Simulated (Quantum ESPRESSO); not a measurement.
**Collinear magnetic orders of GdSF with Quantum ESPRESSO**

Wanted: the moments of GdSF and the energy of each order that was tried.

Method: PBE with U = 3.6 eV on Gd f (atomic projectors); plane waves with SSSP 1.3 efficiency PBE potentials, no spin-orbit coupling, in Quantum ESPRESSO 7.5.

Report form: the programs' logs are mostly left out.

### 1. Starting point

The structure is tetragonal, space group P4/nmm (No. 129). Conventional cell: a = 3.830 Å, b = 3.830 Å, c = 6.853 Å, α = 90.00°, β = 90.00°, γ = 90.00°. Nearest to Gd lie 4 F at 2.48 Å and 5 S at 2.84 to 2.85 Å. S has 5 Gd at 2.84 to 2.85 Å nearest. Nearest to F lie 4 Gd at 2.48 Å. Farther neighbours and most contacts between anions are not listed.

The cell comes from the Crystallography Open Database.

### 2. Start 1: ferro ++

The signs are those of the starting moments on the seeded atoms, the atoms that are given a moment.

The input, pw.in:

```
&CONTROL
  calculation = 'scf'
  prefix = 'pwscf'
  outdir = './tmp'
  pseudo_dir = './pseudo'
  disk_io = 'nowf'
/
&SYSTEM
  ibrav = 0
  celldm(1) = 8
  nat = 6
  ntyp = 3
  ecutwfc = 50
  ecutrho = 400
  nbnd = 49
  occupations = 'smearing'
  smearing = 'fd'
  degauss = 0.00734986
  nspin = 2
  starting_magnetization(1) = 0.3889
  starting_magnetization(2) = 0
  starting_magnetization(3) = 0
/
&ELECTRONS
  conv_thr = 1.2d-08
  electron_maxstep = 150
  mixing_beta = 0.3
/
ATOMIC_SPECIES
Gd    157.2500 Gd.paw.z_18.atompaw.wentzcovitch.v1.2.upf
S      32.0600 s_pbe_v1.4.uspp.F.UPF
F      18.9984 f_pbe_v1.4.uspp.F.UPF
CELL_PARAMETERS alat
   0.9046355174349    0.0000000000000    0.0000000000000
   0.0000000000000    0.9046355174349    0.0000000000000
   0.0000000000000    0.0000000000000    1.6187630199310
ATOMIC_POSITIONS crystal
Gd      0.5000000000    0.0000000000    0.2295000000
Gd      0.0000000000    0.5000000000    0.7705000000
S       0.5000000000    0.0000000000    0.6450000000
S       0.0000000000    0.5000000000    0.3550000000
F       0.0000000000    0.0000000000    0.0000000000
F       0.5000000000    0.5000000000    0.0000000000
K_POINTS automatic
6 6 6 0 0 0
HUBBARD {atomic}
U Gd-4f 3.6000
```

Launch:

```console
OMP_NUM_THREADS=1 mpirun -n 2 pw.x -nk 2 -in pw.in > pw.out
```

The job ended after 2.8 min (2 MPI ranks of Intel Xeon at 2.60GHz (Ice Lake), shared host; peak memory 1.4 GiB).

Spin moment in the atom's sphere by atom:

| atom | spin moment in the atom's sphere (μB) |
| --- | --- |
| Gd1 | 6.91 |
| Gd2 | 6.91 |
| S3 | -0.05 |
| S4 | -0.05 |
| F5 | -0.01 |
| F6 | -0.01 |

Read from the output:

```yaml
smearing_term_ts: 2.13e-4 eV
magnetization: 14 μB
absolute_magnetization: 14.25 μB
final_state: ferromagnetic
```

### 3. Run 2 (antiferro +−)

Edit pw.in of step 2 so:

```diff
@@ -11,6 +11,6 @@
   nat = 6
-  ntyp = 3
+  ntyp = 4
   ecutwfc = 50
   ecutrho = 400
-  nbnd = 49
+  nbnd = 42
   occupations = 'smearing'
@@ -20,4 +20,5 @@
   starting_magnetization(1) = 0.3889
-  starting_magnetization(2) = 0
+  starting_magnetization(2) = -0.3889
   starting_magnetization(3) = 0
+  starting_magnetization(4) = 0
 /
@@ -29,3 +30,4 @@
 ATOMIC_SPECIES
-Gd    157.2500 Gd.paw.z_18.atompaw.wentzcovitch.v1.2.upf
+Gd1   157.2500 Gd.paw.z_18.atompaw.wentzcovitch.v1.2.upf
+Gd2   157.2500 Gd.paw.z_18.atompaw.wentzcovitch.v1.2.upf
 S      32.0600 s_pbe_v1.4.uspp.F.UPF
@@ -37,4 +39,4 @@
 ATOMIC_POSITIONS crystal
-Gd      0.5000000000    0.0000000000    0.2295000000
-Gd      0.0000000000    0.5000000000    0.7705000000
+Gd1     0.5000000000    0.0000000000    0.2295000000
+Gd2     0.0000000000    0.5000000000    0.7705000000
 S       0.5000000000    0.0000000000    0.6450000000
@@ -46,2 +48,3 @@
 HUBBARD {atomic}
-U Gd-4f 3.6000
+U Gd1-4f 3.6000
+U Gd2-4f 3.6000
```

It took 3.2 min on 2 MPI ranks; peak memory 1.4 GiB; 6.4 min of CPU time.

Spin moment in the atom's sphere by atom:

| atom | spin moment in the atom's sphere (μB) |
| --- | --- |
| Gd1 | 6.91 |
| Gd2 | -6.91 |
| S3 | 0.02 |
| S4 | -0.02 |
| F5 | 0.00 |
| F6 | 0.00 |

Read from the output:

```yaml
smearing_term_ts: 1.18e-4 eV
magnetization: 0 μB
absolute_magnetization: 14.21 μB
final_state: antiferromagnetic
```

### 4. Run 3 (no spin polarisation)

The input, pw.in:

```
&CONTROL
  calculation = 'scf'
  prefix = 'pwscf'
  outdir = './tmp'
  pseudo_dir = './pseudo'
  disk_io = 'nowf'
/
&SYSTEM
  ibrav = 0
  celldm(1) = 8
  nat = 6
  ntyp = 3
  ecutwfc = 50
  ecutrho = 400
  nbnd = 42
  occupations = 'smearing'
  smearing = 'fd'
  degauss = 0.00734986
/
&ELECTRONS
  conv_thr = 1.2d-08
  electron_maxstep = 150
  mixing_beta = 0.3
/
ATOMIC_SPECIES
Gd    157.2500 Gd.paw.z_18.atompaw.wentzcovitch.v1.2.upf
S      32.0600 s_pbe_v1.4.uspp.F.UPF
F      18.9984 f_pbe_v1.4.uspp.F.UPF
CELL_PARAMETERS alat
   0.9046355174349    0.0000000000000    0.0000000000000
   0.0000000000000    0.9046355174349    0.0000000000000
   0.0000000000000    0.0000000000000    1.6187630199310
ATOMIC_POSITIONS crystal
Gd      0.5000000000    0.0000000000    0.2295000000
Gd      0.0000000000    0.5000000000    0.7705000000
S       0.5000000000    0.0000000000    0.6450000000
S       0.0000000000    0.5000000000    0.3550000000
F       0.0000000000    0.0000000000    0.0000000000
F       0.5000000000    0.5000000000    0.0000000000
K_POINTS automatic
6 6 6 0 0 0
HUBBARD {atomic}
U Gd-4f 3.6000
```

It took 2.9 min on 2 MPI ranks; peak memory 1.1 GiB.

Read from the output:

```yaml
smearing_term_ts: 0.9192 eV
final_state: non-magnetic (no spin polarisation)
```

### 5. The states side by side

An order is kept where moments of 0.15 μB or more survive with the typed signs; meshes match where a doubled cell samples the same k points as the first cell.

Orders:

| start | final state | typed order kept | energy over the lowest (meV a seeded atom) | largest site moment (μB) | net moment (μB a cell of the first run) | mesh matched | CPU time (s) |
| --- | --- | --- | --- | --- | --- | --- | --- |
| ferro ++ | ferromagnetic | yes | 0 | 6.91 | 14 | yes | 340.9 |
| antiferro +- | antiferromagnetic | yes | 1.122 | 6.909 | 0 | yes | 381.7 |
| no spin polarisation | non-magnetic | - | 11523 | 0 | 0 | yes | 352.6 |

### 6. Occupations of the corrected shells in the lowest state

Occupations of the Hubbard shells:

| block | type | shell | spin | electrons | occupation numbers |
| --- | --- | --- | --- | --- | --- |
| 1 | Gd | 4f | up | 7.01 | 1.001 1.001 1.001 1.001 1.002 1.002 1.002 |
| 1 | Gd | 4f | down | 0.0713 | 0.005 0.005 0.010 0.010 0.013 0.013 0.014 |
| 2 | Gd | 4f | up | 7.01 | 1.001 1.001 1.001 1.001 1.002 1.002 1.002 |
| 2 | Gd | 4f | down | 0.0713 | 0.005 0.005 0.010 0.010 0.013 0.013 0.014 |

### 7. What came out

```yaml
lowest_state_found: ferromagnetic (from ferro ++)
largest_site_moment: 6.91 μB
next_state_with_moments: antiferromagnetic, 1.12 meV a seeded atom higher
state_without_moments_under_the_same_u: 11523 meV a seeded atom higher
```

**Reading.** The two lowest states lie so close that the mesh, the smearing, the functional or spin–orbit coupling could swap them. Under a U the spinless run pays the Hubbard penalty of a partly filled shell, so its energy overstates what forming the moments gains. Only these 3 starts were compared; other wavevectors, canted and longer-period orders were not. The 4f shell is half filled, so the spin-only picture is fair. Energies are free energies at an electronic temperature of 1160 K, which lowers moments and differences where the moments are itinerant.

[Logs and program files are shortened in this print: banners, set-up blocks, solver, clock and traceback lines can be left out without a mark of their own.]

[Logs are printed without paths, hosts, clocks, repeated set-up lines and the standing remarks that a program may print on its own settings, such as how far it seeks lower states.]

[Hosts, paths, dates, database ids (printed as entryN), source tags and the programs' standing remarks are cut or masked in the printed files.]

[Where a cell is said to come from a database of computed structures, the database is the Materials Project.]
